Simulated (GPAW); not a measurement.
BP (P6_3mc), treated twice.

The structure is hexagonal, space group P6_3mc (No. 186). Conventional cell: a = 3.188 Å, b = 3.188 Å, c = 5.290 Å, α = 90.00°, β = 90.00°, γ = 120.00°. B has 4 P at 1.96 to 1.98 Å nearest. P has 4 B at 1.96 to 1.98 Å nearest. Farther neighbours are not listed.

```
B P
1.0
     3.18832    0.00000    0.00000
    -1.59416    2.76116    0.00000
     0.00000    0.00000    5.29007
B P
2 2
Direct
  0.66667 0.33333 0.50041
  0.33333 0.66667 0.00041
  0.66667 0.33333 0.87459
  0.33333 0.66667 0.37459
```

The cell and positions are those that the Materials Project relaxed with its own functionals (PBE, PBE+U or r2SCAN), kept fixed. This is not the form that BP usually takes at ambient conditions.

The first (GPAW, G0W0 on LDA, PAW, 3×3×2 mesh, 139 bands, screening to 120 eV, Godby-Needs plasmon pole) moved the gap on the mesh from 0.91 eV to 1.55 eV.

Q: What gap does the second give (GPAW, G0W0 on LDA, PAW, 3×3×2 mesh, 139 bands, screening to 120 eV, full frequency, Hilbert transform)?

1.61 eV, that is +0.05 eV from the first. These two treatments agree here; that need not hold for other pole counts or grids.

These stock PAW sets were not made for GW.

In the G0W0 run levels were corrected at 2 k points alone, so a gap called «on the mesh» is the least over those, and an edge elsewhere would be missed.

Measured cost of this study's runs, whether or not they are used above (GPAW, LDA, BP, 4 atoms, cutoff 600 eV), all on 4 MPI ranks of Arm Neoverse V1, shared host:

| run | k-mesh | bands | screening cutoff | frequencies | wall time |
| --- | --- | --- | --- | --- | --- |
| SCF | 9×9×4 | – | – | – | 7.1 s |
| states at fixed density | 3×3×2 | 309 | – | – | 12 s |
| G0W0 | 3×3×2 | 139 | 120 eV | plasmon pole | 12 s |
| G0W0 | 3×3×2 | 139 | 120 eV | full frequency | 39 s |

Each time is that of one step. Some steps read the files of earlier runs, which need not all be listed here.

[Paths, hosts, dates, memory and timing lines, banners, echoed tables and standing remarks are left out of the program output.]

[Logs are printed without paths, hosts, clocks, repeated set-up lines and the standing remarks that a program may print on its own settings, such as how far it seeks lower states.]

[Runs of the session that timed out or met a known fault of the program may be left out.]

[Hosts, paths, dates, database ids (printed as entryN), source tags and the programs' standing remarks are cut or masked in the printed files.]
